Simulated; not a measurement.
# Al_H (0) in a 64-atom cell of AlH3 (Fd-3m)

Wanted: the geometry of Al_H at charge 0 in AlH3 (Fd-3m), and the states that it brings. We take a cell of 64 host atoms with 1 H taken out and 1 Al put in.

Calculated with an electronic-structure code; plane-wave PAW DFT, PBEsol; relaxation and single points of a defect supercell.

### Step 1. Starting point

The cell holds 64 atoms: 17 Al and 47 H. Its edges and angles: a = 9.021 Å, b = 9.021 Å, c = 9.021 Å, α = 90.0°, β = 90.0°, γ = 90.0°. It derives from AlH3 (space group Fd-3m). Nearest the centre at fractional (0.500, 0.697, 0.500): Al32 at 0.00 Å, Al16 at 1.72 Å, Al6 at 1.72 Å, H58 at 2.36 Å, H48 at 2.36 Å, H42 at 2.36 Å, H64 at 2.36 Å, H20 at 2.51 Å.

Screening for the image-charge correction: ε∞ = 3.61, ε0 = 7.73, from a response run on this crystal (DFPT, PBEsol) at that run's own cell.

The cell's shortest repeat is 9.0 Å.

### Step 2. Relaxing the atoms, PBEsol

Random displacements of about 0.05 Å break the site symmetry at the start, so that the relaxation can reach a distorted minimum if there is one. Forces are taken at one point at (¼, ¼, ¼).

q0.relax/input.yaml reads:

```yaml
crystal:
  lattice:
    - [9.02102757, 0.0, 0.0]
    - [0.0, 9.02102757, 0.0]
    - [0.0, 0.0, 9.02102757]
  atoms:
    - { symbol: Al, position: [0.125, 0.375, 0.875] }
    - { symbol: Al, position: [0.125, 0.875, 0.375] }
    - { symbol: Al, position: [0.625, 0.375, 0.375] }
    - { symbol: Al, position: [0.625, 0.875, 0.875] }
    - { symbol: Al, position: [0.375, 0.125, 0.875] }
    - { symbol: Al, position: [0.375, 0.625, 0.375] }
    - { symbol: Al, position: [0.875, 0.125, 0.375] }
    - { symbol: Al, position: [0.875, 0.625, 0.875] }
    - { symbol: Al, position: [0.375, 0.375, 0.625] }
    - { symbol: Al, position: [0.375, 0.875, 0.125] }
    - { symbol: Al, position: [0.875, 0.375, 0.125] }
    - { symbol: Al, position: [0.875, 0.875, 0.625] }
    - { symbol: Al, position: [0.125, 0.125, 0.625] }
    - { symbol: Al, position: [0.125, 0.625, 0.125] }
    - { symbol: Al, position: [0.625, 0.125, 0.125] }
    - { symbol: Al, position: [0.625, 0.625, 0.625] }
    - { symbol: H, position: [0.0, 0.0, 0.30329928] }
    - { symbol: H, position: [0.0, 0.5, 0.80329928] }
    - { symbol: H, position: [0.5, 0.0, 0.80329928] }
    - { symbol: H, position: [0.5, 0.5, 0.30329928] }
    - { symbol: H, position: [0.0, 0.0, 0.69670072] }
    - { symbol: H, position: [0.0, 0.5, 0.19670072] }
    - { symbol: H, position: [0.5, 0.0, 0.19670072] }
    - { symbol: H, position: [0.5, 0.5, 0.69670072] }
    - { symbol: H, position: [0.0, 0.30329928, 0.0] }
    - { symbol: H, position: [0.0, 0.80329928, 0.5] }
    - { symbol: H, position: [0.5, 0.30329928, 0.5] }
    - { symbol: H, position: [0.5, 0.80329928, 0.0] }
    - { symbol: H, position: [0.0, 0.19670072, 0.5] }
    - { symbol: H, position: [0.0, 0.69670072, 0.0] }
    - { symbol: H, position: [0.5, 0.19670072, 0.0] }
    - { symbol: H, position: [0.5, 0.69670072, 0.5] }
    - { symbol: H, position: [0.30329928, 0.0, 0.0] }
    - { symbol: H, position: [0.30329928, 0.5, 0.5] }
    - { symbol: H, position: [0.80329928, 0.0, 0.5] }
    - { symbol: H, position: [0.80329928, 0.5, 0.0] }
    - { symbol: H, position: [0.19670072, 0.0, 0.5] }
    - { symbol: H, position: [0.19670072, 0.5, 0.0] }
    - { symbol: H, position: [0.69670072, 0.0, 0.0] }
    - { symbol: H, position: [0.69670072, 0.5, 0.5] }
    - { symbol: H, position: [0.25, 0.25, 0.94670072] }
    - { symbol: H, position: [0.25, 0.75, 0.44670072] }
    - { symbol: H, position: [0.75, 0.25, 0.44670072] }
    - { symbol: H, position: [0.75, 0.75, 0.94670072] }
    - { symbol: H, position: [0.25, 0.25, 0.55329928] }
    - { symbol: H, position: [0.25, 0.75, 0.05329928] }
    - { symbol: H, position: [0.75, 0.25, 0.05329928] }
    - { symbol: H, position: [0.75, 0.75, 0.55329928] }
    - { symbol: H, position: [0.25, 0.44670072, 0.75] }
    - { symbol: H, position: [0.25, 0.94670072, 0.25] }
    - { symbol: H, position: [0.75, 0.44670072, 0.25] }
    - { symbol: H, position: [0.75, 0.94670072, 0.75] }
    - { symbol: H, position: [0.25, 0.05329928, 0.75] }
    - { symbol: H, position: [0.25, 0.55329928, 0.25] }
    - { symbol: H, position: [0.75, 0.05329928, 0.25] }
    - { symbol: H, position: [0.75, 0.55329928, 0.75] }
    - { symbol: H, position: [0.44670072, 0.25, 0.75] }
    - { symbol: H, position: [0.44670072, 0.75, 0.25] }
    - { symbol: H, position: [0.94670072, 0.25, 0.25] }
    - { symbol: H, position: [0.94670072, 0.75, 0.75] }
    - { symbol: H, position: [0.05329928, 0.25, 0.75] }
    - { symbol: H, position: [0.05329928, 0.75, 0.25] }
    - { symbol: H, position: [0.55329928, 0.25, 0.25] }
    - { symbol: H, position: [0.55329928, 0.75, 0.75] }
  supercell: [1, 1, 1]
  defects: [{ substitution: { at: 31, symbol: Al } }]
basis:
  ecutwfc: 420
  xc_grid: 2
hamiltonian:
  xc: pbesol
kpoints:
  mp_grid: { grid: [1, 1, 1], shift: [0.25, 0.25, 0.25] }
scf:
  occupations: { method: fixed }
  max_iter: 80
output:
  forces: true
  charged_corrections: { epsilon: 3.61, static_epsilon: 7.73 }
relax:
  f_tol: 0.02
  max_steps: 80
  random_displacement: { amplitude: 0.05, seed: 3762 }
checkpoint:
  write: "../q0.relax.run"
  compress: false
  write_wavefunctions: true
  write_every: 100000
```

Run with:

```sh
$ dft run input.yaml --threads 4 --pin off --max-ram 7536MiB --backend cpu --events-out ev --progress --plain --runs-dir out
```

Numbers of over 12 decimals in the logs are rounded to 6 here.

What it wrote:

```text
[... repeated set-up lines and file paths are left out, and long positions are rounded to six places ...]
Engine: dft, aarch64-unknown-linux-gnu
Pseudopotentials: kind: paw
Pseudopotential: Al, paw, valence charge 3, recommended cutoff 420 eV (normal), Al.paw
Pseudopotential: H, paw, valence charge 1, recommended cutoff 420 eV (normal), H.paw
Functional definition: PBEsol
  exchange = pbesol_x
  correlation = pbesol_c
Crystal: 64 atoms, lattice volume = 734.122 Å³
Basis set: ecut = 420 eV, 14363 PW (Γ), exchange–correlation on 128×128×128 points (8 copies of the dense FFT grid, shifted against one another)
Bands: 113, of which v1, the nominal top of the filled ones, is band 49 counted from 1 (48 counted from 0)
Symmetry: 1 space group operations
k-points: 1
Non-local potential: Al, projectors of the file, l = 0: 2, l = 1: 2, l = 2: 1
Non-local potential: H, projectors of the file, l = 0: 2, l = 1: 1
PAW form: soft (Blöchl's): semilocal exchange-correlation on the pseudo side does not see the compensation charge
PAW frozen core: Al, regenerated for the run's functional, and the local potential with it (the file was generated under x = pbe(κ = 0.804, μ = 0.219515), c = pbe(β = 0.066725))
PAW one-centre angular grid: Al, 110 points (default); XC on 64 Gauss nodes
PAW one-centre angular grid: H, 110 points (default); XC on 64 Gauss nodes
Initial density: superposition of atomic densities (neutral atoms: chi_scale 0, normalization atom), corrected by the library's trained network
Initial wavefunctions: pseudopotential atomic-orbital guess
Functional: x = pbesol(κ = 0.804, μ = 0.123457), c = pbesol(β = 0.046)
SCF iter   1: F=—  HF=-9636.552232 eV  |F-HF|=—  |Δ(HF+E_count)|=         —  Δρ=1.04e-2  dr2=1.10e0  ethr=1.77e-3  ⟨swp⟩=5.0  Hψ=386  notcnv=0  defer=62
preconditioner: auto → Resta (q_TF=auto, 1.950 Å⁻¹)  ε∞=2.6  [insulator: Δε(μ)=0.482 eV  Ē_g=10.622 eV  n_scr=80 (ndim 8)  ℏωp=13.6 eV  f_vac=0.137  ε∞_Penn≈2.6  vacuum switching on, ρ_ref=8.2e-3 e/Å³]
SCF iter   2: F=—  HF=-9636.255101 eV  |F-HF|=—  |Δ(HF+E_count)|=   2.97e-1  Δρ=4.13e-3  dr2=1.27e-1  ethr=1.12e-3  ⟨swp⟩=2.0  Hψ=124  notcnv=0  defer=62
SCF iter   3: F=—  HF=-9636.227870 eV  |F-HF|=—  |Δ(HF+E_count)|=   2.72e-2  Δρ=1.04e-3  dr2=9.81e-3  ethr=1.30e-4  ⟨swp⟩=3.0  Hψ=109  notcnv=0  defer=62
SCF iter   4: F=—  HF=-9636.228888 eV  |F-HF|=—  |Δ(HF+E_count)|=   1.02e-3  Δρ=5.72e-4  dr2=4.15e-3  ethr=1.00e-5  ⟨swp⟩=3.0  Hψ=164  notcnv=0  defer=62
SCF iter   5: F=—  HF=-9636.228673 eV  |F-HF|=—  |Δ(HF+E_count)|=   2.15e-4  Δρ=1.74e-4  dr2=3.27e-4  ethr=4.24e-6  ⟨swp⟩=2.0  Hψ=62  notcnv=0  defer=62
SCF iter   6: F=—  HF=-9636.228909 eV  |F-HF|=—  |Δ(HF+E_count)|=   2.35e-4  Δρ=4.17e-5  dr2=2.05e-5  ethr=3.33e-7  ⟨swp⟩=2.0  Hψ=91  notcnv=0  defer=62
SCF iter   7: F=-9636.228937 eV  HF=-9636.228937 eV  |F-HF|=3.44e-7  |Δ(HF+E_count)|=   2.83e-5  Δρ=1.14e-5  dr2=2.59e-6  ethr=1.02e-8  ⟨swp⟩=5.0  Hψ=265  notcnv=0
SCF 1 converged in 7 iterations: F = -9636.228937 eV  dr2 = 2.59e-6
  greatest PAW one-centre occupation: 0.709 electrons in one spin orbital (limit 2), on the Al atom at site 31 (counted from 0), in its partial waves of l = 0
relax step   1: F+E_penalty+E_count = -9636.22893683 eV  Δ(F+E_penalty+E_count) = +0.000e0 eV  max|allowed force component| = 1.577e1 eV/Å  Δτ_max = 0.0000 Å  (7 SCF iters, dr2 threshold 1.00e-5 eV, accepted)
[... the SCF cycles and remarks between the steps are left out from here to the last step ...]
relax step   2: F+E_penalty+E_count = -9643.02920424 eV  Δ(F+E_penalty+E_count) = -6.800e0 eV  max|allowed force component| = 6.085e0 eV/Å  Δτ_max = 0.1948 Å  (6 SCF iters, dr2 threshold 1.00e-4 eV, accepted)
relax step   3: F+E_penalty+E_count = -9645.65056884 eV  Δ(F+E_penalty+E_count) = -2.621e0 eV  max|allowed force component| = 3.294e0 eV/Å  Δτ_max = 0.1949 Å  (10 SCF iters, dr2 threshold 1.00e-4 eV, accepted)
relax step   4: F+E_penalty+E_count = -9646.69210616 eV  Δ(F+E_penalty+E_count) = -1.042e0 eV  max|allowed force component| = 3.702e0 eV/Å  Δτ_max = 0.1949 Å  (10 SCF iters, dr2 threshold 1.00e-4 eV, accepted)
relax step   5: F+E_penalty+E_count = -9647.64541321 eV  Δ(F+E_penalty+E_count) = -9.533e-1 eV  max|allowed force component| = 3.346e0 eV/Å  Δτ_max = 0.1990 Å  (6 SCF iters, dr2 threshold 1.00e-4 eV, accepted)
relax step   6: F+E_penalty+E_count = -9648.43313270 eV  Δ(F+E_penalty+E_count) = -7.877e-1 eV  max|allowed force component| = 2.122e0 eV/Å  Δτ_max = 0.1956 Å  (4 SCF iters, dr2 threshold 1.00e-4 eV, accepted)
relax step   7: F+E_penalty+E_count = -9649.03321537 eV  Δ(F+E_penalty+E_count) = -6.001e-1 eV  max|allowed force component| = 1.058e0 eV/Å  Δτ_max = 0.1962 Å  (4 SCF iters, dr2 threshold 1.00e-4 eV, accepted)
relax step   8: F+E_penalty+E_count = -9649.47841762 eV  Δ(F+E_penalty+E_count) = -4.452e-1 eV  max|allowed force component| = 5.155e-1 eV/Å  Δτ_max = 0.1999 Å  (4 SCF iters, dr2 threshold 1.00e-4 eV, accepted)
relax step   9: F+E_penalty+E_count = -9649.83778842 eV  Δ(F+E_penalty+E_count) = -3.594e-1 eV  max|allowed force component| = 3.149e-1 eV/Å  Δτ_max = 0.1938 Å  (5 SCF iters, dr2 threshold 6.31e-5 eV, accepted)
relax step  10: F+E_penalty+E_count = -9649.99596887 eV  Δ(F+E_penalty+E_count) = -1.582e-1 eV  max|allowed force component| = 1.948e-1 eV/Å  Δτ_max = 0.1953 Å  (5 SCF iters, dr2 threshold 2.35e-5 eV, accepted)
relax step  11: F+E_penalty+E_count = -9650.05120003 eV  Δ(F+E_penalty+E_count) = -5.523e-2 eV  max|allowed force component| = 2.556e-1 eV/Å  Δτ_max = 0.2000 Å  (5 SCF iters, dr2 threshold 1.42e-5 eV, accepted)
relax step  12: F+E_penalty+E_count = -9650.06391466 eV  Δ(F+E_penalty+E_count) = -1.271e-2 eV  max|allowed force component| = 1.212e-1 eV/Å  Δτ_max = 0.0848 Å  (4 SCF iters, dr2 threshold 2.50e-5 eV, accepted)
relax step  13: F+E_penalty+E_count = -9650.07732224 eV  Δ(F+E_penalty+E_count) = -1.341e-2 eV  max|allowed force component| = 7.445e-2 eV/Å  Δτ_max = 0.0655 Å  (5 SCF iters, dr2 threshold 3.30e-6 eV, accepted)
relax step  14: F+E_penalty+E_count = -9650.07977986 eV  Δ(F+E_penalty+E_count) = -2.458e-3 eV  max|allowed force component| = 3.517e-2 eV/Å  Δτ_max = 0.0336 Å  (5 SCF iters, dr2 threshold 1.25e-6 eV, accepted)
relax step  15: F+E_penalty+E_count = -9650.08038824 eV  Δ(F+E_penalty+E_count) = -6.084e-4 eV  max|allowed force component| = 2.431e-2 eV/Å  Δτ_max = 0.0156 Å  (5 SCF iters, accepted)
SCF iter   1: F=—  HF=-9650.080408 eV  |F-HF|=—  |Δ(HF+E_count)|=         —  Δρ=2.00e-4  dr2=3.12e-4  ethr=3.05e-6  ⟨swp⟩=4.0  Hψ=207  notcnv=0  defer=62
SCF iter   2: F=—  HF=-9650.080335 eV  |F-HF|=—  |Δ(HF+E_count)|=   7.25e-5  Δρ=9.45e-5  dr2=5.00e-5  ethr=3.18e-7  ⟨swp⟩=1.0  Hψ=121  notcnv=0  defer=55
SCF iter   3: F=—  HF=-9650.080632 eV  |F-HF|=—  |Δ(HF+E_count)|=   2.97e-4  Δρ=1.58e-5  dr2=1.74e-6  ethr=5.10e-8  ⟨swp⟩=2.0  Hψ=91  notcnv=0  defer=55
SCF iter   4: F=-9650.080632 eV  HF=-9650.080632 eV  |F-HF|=2.76e-9  |Δ(HF+E_count)|=   2.80e-7  Δρ=2.59e-6  dr2=6.71e-8  ethr=1.02e-10  ⟨swp⟩=3.0  Hψ=322  notcnv=0
SCF 16 converged in 4 iterations: F = -9650.080632 eV  dr2 = 6.71e-8
relax step  16: F+E_penalty+E_count = -9650.08063218 eV  Δ(F+E_penalty+E_count) = -2.439e-4 eV  max|allowed force component| = 2.996e-3 eV/Å  Δτ_max = 0.0058 Å  (4 SCF iters, accepted)
NSCF: frozen V_eff on 1 k-points
the band table was solved once a step of the walk had ended and its energy, with any forces and stress, was formed, with the checks that follow a solve (898 applications of the Hamiltonian). They found nothing against the state; [...]
SCF converged after 4 iterations
Free energy (F): -9650.080632 eV
Harris-Foulkes:  -9650.080632 eV  (|F-HF|=2.76e-9)
Internal energy: -9650.080632 eV  (E = F + TS)
E sigma→0 (E₀):  -9650.080632 eV
Fermi energy:    1.026523 eV
--- Per-component energies (eV) ---
  E_band       = -360.589655
  E_kinetic    = 1049.378721
  E_local      = -1531.925072  (includes V_loc(G=0)·N_el)
  E_nonlocal   = 237.349387
  E_hartree    = 505.475249
  E_xc         = -1084.204680
  E_vxc        = -1035.580202  (∫ρ·V_xc dr)
  E_paw        = -7753.242383  (= ΣΔE_a)
  E_vpaw       = -90.703439  (= ΣTr[D̂ρ^β])
  E_aug_tail   = -0.058186  (compensation charges beyond the density's cutoff)
  E_ewald      = -1073.179032
  E_core_change = 0.325363  (= ΣΔE_core)
  E_smearing   = -0.000000  (= −TS)
  E_closure    = 0.000000  (closes the sum)
  Σ components = -9650.080632   (vs F -9650.080632, Δ=0.00e0)
--- Forces (eV/Å), atoms counted from 1 ---
  atom   1  Al     0.00009484    -0.00028994     0.00006711
  atom   2  Al     0.00095669    -0.00069489     0.00049801
  [... 3 atoms left out ...]
  atom   6  Al     0.00299591     0.00060815     0.00166529
  [... 9 atoms left out ...]
  atom  16  Al     0.00067255    -0.00055185     0.00056403
  [... 3 atoms left out ...]
  atom  20  H      0.00011511    -0.00059143     0.00029625
  [... 3 atoms left out ...]
  atom  24  H      0.00000129     0.00031518    -0.00003948
  [... 7 atoms left out ...]
  atom  32  Al     0.00018872     0.00107637    -0.00063657
  [... 1 atom left out ...]
  atom  34  H      0.00020284    -0.00039938    -0.00027067
  [... 7 atoms left out ...]
  atom  42  H      0.00070772     0.00071734     0.00007395
  [... 5 atoms left out ...]
  atom  48  H     -0.00203196    -0.00189310     0.00037467
  [... 9 atoms left out ...]
  atom  58  H     -0.00032430     0.00098410    -0.00008085
  [... 5 atoms left out ...]
  atom  64  H      0.00044607    -0.00102967    -0.00089388
  max |Σ_I F_I| component: 8.50e-5 eV/Å
--- Band table (eV) ---
  k-point 0: bands = ["-8.7290", "-8.2196", "-8.1683", "-8.0306", [... 105 left out ...] "9.6722", "9.6737", "9.8934", "9.9061"]
--- Relaxed structure (16 steps of the walk, 16 accepted, 0 SCFs on fresh bases) ---
  F+E_penalty+E_count = -9650.08063218 eV   max|allowed force component| = 2.996e-3 eV/Å
  atoms:
    - { symbol: Al, position: [0.125128, 0.373333, 0.876673] }
    - { symbol: Al, position: [0.127781, 0.880780, 0.376985] }
    [... 3 atoms left out ...]
    - { symbol: Al, position: [0.387143, 0.599953, 0.387646] }
    [... 9 atoms left out ...]
    - { symbol: Al, position: [0.609938, 0.626954, 0.610409] }
    [... 3 atoms left out ...]
    - { symbol: H, position: [0.500026, 0.482434, 0.291368] }
    [... 3 atoms left out ...]
    - { symbol: H, position: [0.496288, 0.493746, 0.695774] }
    [... 7 atoms left out ...]
    - { symbol: Al, position: [0.464466, 0.871296, 0.465018] }
    [... 1 atom left out ...]
    - { symbol: H, position: [0.290867, 0.482413, 0.500501] }
    [... 7 atoms left out ...]
    - { symbol: H, position: [0.276465, 0.765749, 0.451295] }
    [... 5 atoms left out ...]
    - { symbol: H, position: [0.750737, 0.746339, 0.546162] }
    [... 9 atoms left out ...]
    - { symbol: H, position: [0.450784, 0.765778, 0.276995] }
    [... 5 atoms left out ...]
    - { symbol: H, position: [0.545674, 0.746321, 0.751204] }
```

Elapsed: 41 s, on 4 threads of Arm Neoverse V1, shared host; peak memory 0.78 GiB; 2.5 min of CPU time.

Step by step:

```tsv
step	energy less that of the first step (eV)	largest force component (eV/Å)
1	0.0000	15.7673
2	-6.8003	6.0845
3	-9.4216	3.2941
4	-10.4632	3.7016
5	-11.4165	3.3457
6	-12.2042	2.1216
7	-12.8043	1.0584
8	-13.2495	0.5155
9	-13.6089	0.3149
10	-13.7670	0.1948
11	-13.8223	0.2556
12	-13.8350	0.1212
13	-13.8484	0.0744
14	-13.8508	0.0352
15	-13.8515	0.0243
16	-13.8517	0.0030
```

The atoms that moved most (Å, from the sites as typed, ahead of the random displacement, the mean shift of all atoms taken out):

```tsv
atom	dx	dy	dz	length
Al32	-0.315	1.574	-0.314	1.636
H58	0.043	0.141	0.245	0.286
H42	0.245	0.141	0.043	0.286
Al6	0.115	-0.227	0.115	0.279
H34	-0.106	-0.160	0.006	0.192
H20	0.006	-0.159	-0.106	0.192
Al16	-0.130	0.017	-0.130	0.185
H62	0.103	-0.028	0.075	0.131
```

The largest force component ends at 0.0030 eV/Å, within the tolerance of 0.02 eV/Å. The energy fell by 13.85 eV, counted from the randomly displaced start.

Neighbours of Al32 at the end:

```tsv
atom	distance (Å)
H42	1.949
H58	1.949
Al6	2.639
H37	2.758
H23	2.759
H50	2.869
Al16	2.881
H64	2.911
H48	2.911
```

[end of part 1 of 2]

[Logs are printed without paths, hosts, clocks, repeated set-up lines and the standing remarks that a program may print on its own settings, such as how far it seeks lower states.]

[Hosts, paths, dates, database ids (printed as entryN), source tags and the programs' standing remarks are cut or masked in the printed files.]

[A defect's name tells the site on which it was built; relaxed atoms can leave that site.]

[For some hosts the program warned that the k-mesh of the response run may be too coarse for force constants and the static dielectric constant; such warnings are not shown here.]
